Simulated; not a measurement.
# H_F (−1) in a 54-atom cell of K2TiF6 (P-3m1), part 2 of 2

Aim: the structure, spin and electronic states of H_F in K2TiF6 (P-3m1) with charge −1. The model is a cell of 54 host atoms with 1 F taken out and 1 H put in.

Plane-wave PAW DFT, PBEsol; relaxation and single points of a defect supercell at fixed charge in a uniform background.

So far: Set-up; Relaxation, PBEsol.

### 3. Single point

Level of this step: plane-wave PAW DFT, PBEsol; single point of a charged defect supercell on the structure relaxed with PBEsol.

The relaxed structure is kept and the sampling changed to a 2×2×2 shifted mesh. This run also reports how far each state near the gap is spread, and the spin density at the nuclei.

The sampling is now a 2×2×2 shifted mesh.

qm1_M1.point/input.yaml

```yaml
crystal:
  checkpoint: "../qm1_M1.relax.run"
  host: checkpoint
total_charge: -1
basis:
  ecutwfc: 420
  xc_grid: 2
hamiltonian:
  xc: pbesol
kpoints:
  mp_grid: { grid: [2, 2, 2], shift: [0.5, 0.5, 0.5] }
magnetization:
  spin_polarized: true
  initial_magnetization: 1
  spin_locking: { lock_magnetization: hard }
scf:
  occupations: { method: fermi_dirac, width: 0.01 }
  max_iter: 60
output:
  forces: true
  eigenvalues: true
  charged_corrections:
    epsilon: [2.35, 2.35, 2.3]
    static_epsilon: [9.46, 9.46, 10.69]
    defect_position: [0.666667, 0.490405, 0.387277]
  eigenstates: { localisation: true }
  populations: true
  efg: {}
  band_densities: [{ bands: [v1, v1] }, { bands: [c1, c1] }]
  write_density: true
  write_potential: true
  volumetric_format: npy
checkpoint:
  read: "../qm1_M1.relax.run"
  write: "../qm1_M1.point.run"
  compress: false
  write_wavefunctions: false
  write_every: 100000
```

The run is started by

```sh
$ dft run input.yaml --threads 4 --pin off --max-ram 7536MiB --backend cpu --events-out ev --progress --plain --runs-dir out
```

Numbers of over 12 decimals in the logs are rounded to 6 here.

Log:

```text
[...]
crystal.checkpoint: the structure is that of <dir>, a `relax` run, at its step 11: its result, under pbesol at a charge of -1 e; 54 atoms read, 0 with a starting moment; crystal.structure_sha256 for this input is
[...]
Crystal: 54 atoms, lattice volume = 785.695 Å³
Basis set: ecut = 420 eV, 15427 PW (Γ), exchange–correlation on 144×144×128 points (8 copies of the dense FFT grid, shifted against one another)
Bands: 268, of which v1, the nominal top of the filled ones, is band 214 counted from 1 (213 counted from 0)
Symmetry: 1 space group operations
[...]
k-points: 4 of 8 (time reversal used)
[...]
Starting moments: Σ|m| = 1 μB on 54 of 54 sites; this step starts from the density that it was given
[...]
SCF iter   1: F=—  HF=-61134.367232 eV  |F-HF|=—  |Δ(HF+E_count)|=         —  Δρ=1.99e-3 (↑1.99e-3 ↓1.86e-5)  dr2=6.03e-2  dr2_m=7.12e-3  M=1.000 μB ∫|m|=1.113 μB  β_m=0.30  ethr=1.38e-5  ⟨swp⟩=7.2  Hψ=12279  notcnv=0
[...]
spin=Collinear: Kerker preconditioning applied to the charge; magnetization (m = ρ↑ − ρ↓) channel mixes plain (no charge-response kernel on spin).
SCF iter   2: F=—  HF=-61134.380858 eV  |F-HF|=—  |Δ(HF+E_count)|=   1.36e-2  Δρ=7.18e-3 (↑7.18e-3 ↓2.63e-4)  dr2=8.20e-1  dr2_m=8.91e-2  M=1.000 μB ∫|m|=1.161 μB  β_m=0.14  ethr=1.38e-5  ⟨swp⟩=2.4  Hψ=2563  notcnv=0  recentre
[...]
SCF iter  33: F=-61134.366978 eV  HF=-61134.366978 eV  |F-HF|=1.44e-9  |Δ(HF+E_count)|=    0.00e0  Δρ=3.28e-7 (↑3.28e-7 ↓9.94e-8)  dr2=1.96e-9  dr2_m=1.79e-10  M=1.000 μB ∫|m|=1.111 μB  ethr=1.43e-12  ⟨swp⟩=4.4  Hψ=7338  notcnv=0
SCF 1 converged in 33 iterations: F = -61134.366978 eV  dr2 = 1.96e-9
[...]
SCF converged after 33 iterations
Stability checked in part: among states of this total moment the steps that led to this state did not find it unstable. No probe was made; neither looks for a lower state of another moment (fixed_total_moment; see scf.lower_state_search)
Magnetization: 1.0000 μB (214.0000 up, 213.0000 down)
Absolute magnetization: 1.1120 μB (∫|ρ↑−ρ↓|, with the PAW one-centre terms)
[...]
Per-site moments (μB) at R_I (Å): [(9.005097361079198e-5, 1.150652), (4.905978135947776e-5, 1.152901), (0.00011313, 1.155194), [... 51 left out ...]
Free energy (F): -61134.366978 eV
[...]
Internal energy: -61134.350703 eV  (E = F + TS)
E sigma→0 (E₀):  -61134.358841 eV
Entropy (-TS):   -0.016275 eV (-0.301 meV/atom)
Fermi energy:    6.686376 (↑ 6.686376, ↓ 5.298272) eV
[...]
--- Forces (eV/Å), atoms counted from 1 ---
  atom   1  K      0.00013142    -0.00189490     0.00297291
  atom   2  K      0.00158506    -0.00078186     0.00327338
  [... 3 atoms left out ...]
  atom   6  K     -0.00122580     0.00166386     0.00456326
  [... 5 atoms left out ...]
  atom  12  F      0.00197412    -0.00061487    -0.00349466
  [... 2 atoms left out ...]
  atom  15  H      0.00037824     0.00215464    -0.00747254
  [... 1 atom left out ...]
  atom  17  F      0.00352767    -0.00847649    -0.00529709
  [... 3 atoms left out ...]
  atom  21  F     -0.00256577     0.00450251     0.00420754
  [... 14 atoms left out ...]
  atom  36  Ti    -0.00522187     0.00794673     0.01101293
  [... 11 atoms left out ...]
  atom  48  F     -0.00442608    -0.00098960     0.00002116
  [... 1 atom left out ...]
  atom  50  F      0.00008679     0.00097303     0.01071413
  [... 4 atoms left out ...]
  max |Σ_I F_I| component: 6.09e-6 eV/Å
--- PAW observables at the nuclei: V_zz in 10²¹ V/m², potentials from the cell's mean, atoms counted from 1 ---
  atom   1  K  V_zz =    -0.198720   η = 0.9835   by run symmetry: allowed
            electrostatic potential = -2064.623984 V   contact ρ = 34664.804430 e/Å³   contact ρ_s (e/Å³): all electrons -0.000648, valence -0.000605
  atom   2  K  V_zz =    +0.224878   η = 0.7892   by run symmetry: allowed
[...]
atom   6  K  V_zz =    +0.294834   η = 0.3888   by run symmetry: allowed
[...]
atom  12  F  V_zz =    +3.536119   η = 0.3629   by run symmetry: allowed
[...]
atom  15  H  V_zz =    +0.600301   η = 0.1261   by run symmetry: allowed
[...]
atom  17  F  V_zz =    +3.391656   η = 0.4798   by run symmetry: allowed
[...]
atom  21  F  V_zz =    +3.813415   η = 0.3425   by run symmetry: allowed
[...]
atom  36  Ti V_zz =    +1.369526   η = 0.4680   by run symmetry: allowed
[...]
atom  48  F  V_zz =    +3.279437   η = 0.6532   by run symmetry: allowed
[...]
atom  50  F  V_zz =    +3.461201   η = 0.5025   by run symmetry: allowed
[...]
F Makov-Payne    = n/a  (the rows are of the electrons' constant alone; dft place-levels tells what screens the charge)
[...]
--- Band table (eV; the first three rows and the last of 8) ---
[...]
[... further k-points left out ...]
--- Löwdin populations: 54 sites ---
  site symbol       q [e]    m [muB]
     0      K      8.1882     0.0004
     1      K      8.1879     0.0001
  [... 3 atoms left out ...]
     5      K      8.1871     0.0005
  [... 5 atoms left out ...]
    11      F      7.5112     0.0019
  [... 2 atoms left out ...]
    14      H      1.3753    -0.0034
  [... 1 atom left out ...]
    16      F      7.5010    -0.0023
  [... 3 atoms left out ...]
    20      F      7.5092    -0.0026
  [... 14 atoms left out ...]
    35     Ti     10.6029     0.1370
  [... 11 atoms left out ...]
    47      F      7.4968    -0.0023
  [... 1 atom left out ...]
    49      F      7.5060     0.0026
  [... 4 atoms left out ...]
  spilling = 0.003137 (of n_electrons = 427.000000)
--- Band densities, each state counted as filled ---
  window                                       electrons  max residual (eV)  cut levels
  bands: [v1, v1]                    1.000000 + 1.000000             6.0e-5           0
  bands: [c1, c1]                    1.000000 + 1.000000             6.3e-5           0
```

Wall time 4.6 min (4 threads of Arm Neoverse V2, shared host); peak memory 4.2 GiB.

Under PBEsol at a 2×2×2 shifted mesh the largest force component on this structure is 0.01 eV/Å.

From eigenstates.tsv, first k-point; energies on the run's zero. The participation number counts the atoms that a state is spread over, of 54; bands count from 0.

| spin | band | energy (eV) | occupation | participation | largest share on | share |
| --- | --- | --- | --- | --- | --- | --- |
| down | 207 | 1.505 | 1.00 | 24.8 | F16 | 0.07 |
| down | 208 | 1.526 | 1.00 | 23.6 | F53 | 0.09 |
| down | 209 | 1.558 | 1.00 | 27.8 | F45 | 0.06 |
| down | 210 | 1.567 | 1.00 | 25.1 | F38 | 0.07 |
| down | 211 | 1.591 | 1.00 | 25.2 | F25 | 0.07 |
| down | 212 | 3.764 | 1.00 | 2.2 | H15 | 0.66 |
| down | 213 | 6.839 | 0.00 | 7.1 | Ti35 | 0.27 |
| down | 214 | 6.847 | 0.00 | 8.2 | Ti9 | 0.20 |
| down | 215 | 6.855 | 0.00 | 7.8 | Ti9 | 0.20 |
| down | 216 | 6.860 | 0.00 | 6.7 | Ti35 | 0.30 |
| down | 217 | 6.876 | 0.00 | 4.9 | Ti34 | 0.33 |
| up | 208 | 1.522 | 1.00 | 24.3 | F53 | 0.08 |
| up | 209 | 1.557 | 1.00 | 26.6 | F45 | 0.06 |
| up | 210 | 1.563 | 1.00 | 25.9 | F23 | 0.07 |
| up | 211 | 1.586 | 1.00 | 26.0 | F25 | 0.06 |
| up | 212 | 3.752 | 1.00 | 2.2 | H15 | 0.66 |
| up | 213 | 6.674 | 0.77 | 8.4 | Ti8 | 0.18 |
| up | 214 | 6.698 | 0.23 | 8.0 | Ti36 | 0.21 |
| up | 215 | 6.715 | 0.05 | 5.6 | Ti35 | 0.35 |
| up | 216 | 6.729 | 0.01 | 8.8 | Ti34 | 0.18 |
| up | 217 | 6.734 | 0.01 | 8.5 | Ti34 | 0.18 |
| up | 218 | 6.742 | 0.00 | 8.4 | Ti9 | 0.18 |

Valence electrons by atom (Löwdin), nearest atoms first, with the excess over far atoms of the same element, which can also hold differences between inequivalent host sites (the log counts sites from 0):

| atom | distance from the centre (Å) | electrons | excess |
| --- | --- | --- | --- |
| H15 | 0.09 | 1.375 | - |
| Ti36 | 1.89 | 10.603 | 0.115 |
| F48 | 2.57 | 7.497 | -0.019 |
| F50 | 2.57 | 7.506 | -0.010 |
| F17 | 2.65 | 7.501 | -0.015 |
| F12 | 2.69 | 7.511 | -0.004 |
| K6 | 2.84 | 8.187 | 0.007 |
| K2 | 2.87 | 8.188 | 0.008 |

The largest moments in the atoms' spheres: Ti8 0.13, Ti7 0.13, Ti9 0.12, Ti34 0.12, Ti35 0.12, Ti36 0.09 μB.

Isotropic hyperfine couplings from the contact spin densities (Fermi contact term with core polarisation, no dipolar part), the largest:

| atom | isotope | distance from the centre (Å) | contact spin density (e/Å³) | A (MHz) |
| --- | --- | --- | --- | --- |
| Ti8 | 47Ti | 5.70 | -0.167 | 6.3 |
| Ti7 | 47Ti | 5.71 | -0.166 | 6.2 |
| Ti9 | 47Ti | 3.90 | -0.163 | 6.1 |
| Ti34 | 47Ti | 4.55 | -0.160 | 6.0 |
| Ti35 | 47Ti | 4.54 | -0.157 | 5.9 |
| H15 | 1H | 0.09 | -0.00796 | -5.3 |
| Ti36 | 47Ti | 1.89 | -0.111 | 4.1 |
| F41 | 19F | 7.33 | -0.00275 | -1.7 |
| F22 | 19F | 5.10 | -0.00274 | -1.7 |
| F38 | 19F | 5.52 | -0.00274 | -1.7 |

Spin density in the bc plane at fractional x = 0.667, through the centre, with atoms of K and Ti and H and F within 0.45 Å of it.

Values in e/Å³, 13 rows by 16 columns, each cell a mean:
```
0.00 0.00 0.00 0.00 0.03 0.08 0.02 0.00 0.00 0.00 0.00 0.00 0.00 0.00 0.00 0.00
0.00 0.00 0.00 0.00 0.00 0.01 0.00 0.00 0.00 0.00 0.00 0.00 0.00 0.00 0.00 0.00
0.00 0.00 0.00 0.00 0.00 0.00 0.00 0.00 0.00 0.00 0.00 0.00 0.00 0.00 0.00 0.00
0.00 0.00 0.00 0.00 0.00 0.00 0.00 0.00 0.00 0.00 0.00 0.00 0.00 0.00 0.00 0.00
0.00 0.00 0.00 0.00 0.00 0.00 0.00 0.00 0.00 0.00 0.00 0.00 0.00 0.00 0.00 0.00
0.00 0.00 0.00 0.00 0.02 0.05 0.01 0.00 0.00 0.00 0.00 0.00 0.00 0.00 0.00 0.00
0.00 0.00 0.00 0.00 0.05 0.10 0.04 0.01 0.00 0.00 0.00 0.00 0.00 0.00 0.00 0.00
0.00 0.00 0.00 0.00 0.00 0.03 0.01 0.00 0.00 0.00 0.00 0.00 0.00 0.00 0.00 0.00
0.00 0.00 0.00 0.00 0.00 0.00 0.00 0.00 0.00 0.00 0.00 0.00 0.00 0.00 0.00 0.00
0.00 0.00 0.00 0.00 0.00 0.00 0.00 0.00 0.00 0.00 0.00 0.00 0.00 0.00 0.00 0.00
0.00 0.00 0.00 0.00 0.00 0.00 0.00 0.00 0.00 0.00 0.00 0.00 0.00 0.00 0.00 0.00
0.00 0.00 0.00 0.00 0.01 0.02 0.00 0.00 0.00 0.00 0.00 0.00 0.00 0.00 0.00 0.00
0.00 0.00 0.00 0.00 0.04 0.11 0.05 0.01 0.00 0.00 0.00 0.00 0.00 0.00 0.00 0.00
```
Columns run along b (9.9 Å), rows up along c (9.3 Å). Atoms in or near the plane, at fractional coordinates: K at (0.00, 0.35), K at (0.67, 0.15), Ti at (0.33, 0.00), H at (0.48, 0.39), F at (0.17, 0.11), K at (0.00, 0.85), K at (0.67, 0.65), Ti at (0.33, 0.50), F at (0.49, 0.89), F at (0.17, 0.61).

Valence density in the bc plane at fractional x = 0.667, through the centre, with atoms of K and Ti and H and F within 0.45 Å of it. It is the smooth field of the valence electrons, not physical close to the nuclei.

Ten steps, logarithmic in the rise over the least value, from '0' (0 e/Å³) to '9' (11 e/Å³), each cell a mean:
```
2210012589864443100000000012
6531001256546886310000000145
7752001122237997410000000367
7752000110125886300000001367
7641000000012443100000000257
5421000000000111123321000134
1111221000000001356652000001
0024664200000001467764100000
0137997311111001477764100000
0137997444421101356653100000
0024665578752100134431000000
0012333689963110001100000000
2210012589863321000000000012
6531001356544442100000000245
7752001122224542100000001367
7752000110112331000000001367
7641000000001110000000000257
4420000000000000123320000134
1111221000000000246642000001
0013664210000001467764100000
0026997421111001477774100000
0026997434321101357753100000
0014665578752100134431000000
0001233689973211011100000000
```
Columns run along b (9.9 Å), rows up along c (9.3 Å). Atoms in or near the plane, at fractional coordinates: K at (0.00, 0.35), K at (0.67, 0.15), Ti at (0.33, 0.00), H at (0.48, 0.39), F at (0.17, 0.11), K at (0.00, 0.85), K at (0.67, 0.65), Ti at (0.33, 0.50), F at (0.49, 0.89), F at (0.17, 0.61).

Electrostatic potential energy in the bc plane at fractional x = 0.667, through the centre, with atoms of K and Ti and H and F within 0.45 Å of it. With pseudopotentials it is smooth inside the atoms' cores, unlike the true potential.

Ten even steps from '0' (-40 eV) to '9' (10 eV), each cell a mean:
```
8899997410137789999999999988
3579998642365115999999999874
0158999887784003999999999740
0048999999997226999999999730
0268999999999989999999999851
5789999999999999987789999876
8999999999999999853358999998
9998558999999998620026899999
9994004888899998610026899999
9994004764578999741247999999
9998546521247999876688999999
9999997310137999999999999999
8899997410147999999999999988
3579998643467579999999999864
0158999887787149999999999730
0058999999999789999999999720
1368999999999999999999999851
5789999999999999988889999876
8999999999999999853368999998
9999658999999998620026899999
9996003888899998610016899999
9995002765578999741147999999
9998546521147999876678999999
9999997410026899998999999999
```
Columns run along b (9.9 Å; values clipped at the 3rd and 97th percentile), rows up along c (9.3 Å). Atoms in or near the plane, at fractional coordinates: K at (0.00, 0.35), K at (0.67, 0.15), Ti at (0.33, 0.00), H at (0.48, 0.39), F at (0.17, 0.11), K at (0.00, 0.85), K at (0.67, 0.65), Ti at (0.33, 0.50), F at (0.49, 0.89), F at (0.17, 0.61).

From the caveats of place-levels on the PBEsol run of this state at a 2×2×2 shifted mesh, each cut to its opening words:

- charge −1 (1 μB): it parts from the run at its places by a charge that spreads by about 3.6 Å along one vector (1.5 Å or more is wide), by its potential at epsilon [2.35, 2.35, [...]
- charge −1 (1 μB): a band-filling correction moves a carrier to the host's band edge, which changes its energy by -0.159 eV
- charge −1 (1 μB): its displacements don't fall off away from the defect: farther atoms stand 0.022 Å off the host's places

### 4. Results

| Quantity | Value |
| --- | --- |
| charge | −1 |
| total moment | 1.00 μB, locked in the input |
| energy gained in the first finished relaxation of this state as set up | 0.80 eV, from the randomly displaced start |
| largest displacement from the ideal sites | 0.09 Å |
| neighbours of H15 | Ti 1.80, F 2.51, F 2.52, F 2.58, F 2.61, K 2.89, K 2.90, K 2.92 Å |
| move of H15 off its site | 0.09 Å |
| states at the filling edge | filled in part |
| largest moment in an atom's sphere | 0.13 μB on Ti8; 4 others come within a tenth of that |

At charge −1 the cell relaxes by 0.80 eV from its start (a figure that depends in part on that start) in its first finished relaxation; after the last one (PBEsol) atoms stand up to 0.09 Å from the ideal sites. place-levels (PBEsol) holds charge −1 at 1 μB, and puts (0/−1) at 5.01 eV (with band filling) above the valence top, with a gap of 5.01 eV. The energy fell by 0.795 eV from the randomly displaced start; against the sites as typed, H15 ends farthest off, by 0.09 Å, once the mean shift is taken out. Against a neutral run at the same places, place-levels reads the difference in charge as wide (3.57 Å where it is widest against the cell, wide from 1.48 Å); the carrier so read can be that of either run. Under PBEsol at a 2×2×2 shifted mesh, some levels at the filling edge are filled in part, under a smearing of 0.01 eV. Under PBEsol at a 2×2×2 shifted mesh, the place-levels run that reads this state adds a band-filling term of -0.16 eV, which it does where it finds carriers beyond a band edge of the host. Under PBEsol the spin or a carrier reads as spread out; as far as it is, those hyperfine couplings shrink as the cell grows and aren't those of a centre alone. Keep in mind: PBEsol makes the gap too small and tends to spread out bound carriers.

[Logs are printed without paths, hosts, clocks, repeated set-up lines and the standing remarks that a program may print on its own settings, such as how far it seeks lower states.]

[Hosts, paths, dates, database ids (printed as entryN), source tags and the programs' standing remarks are cut or masked in the printed files.]

[A defect's name tells the site on which it was built; relaxed atoms can leave that site.]

[For some hosts the program warned that the k-mesh of the response run may be too coarse for force constants and the static dielectric constant; such warnings are not shown here.]
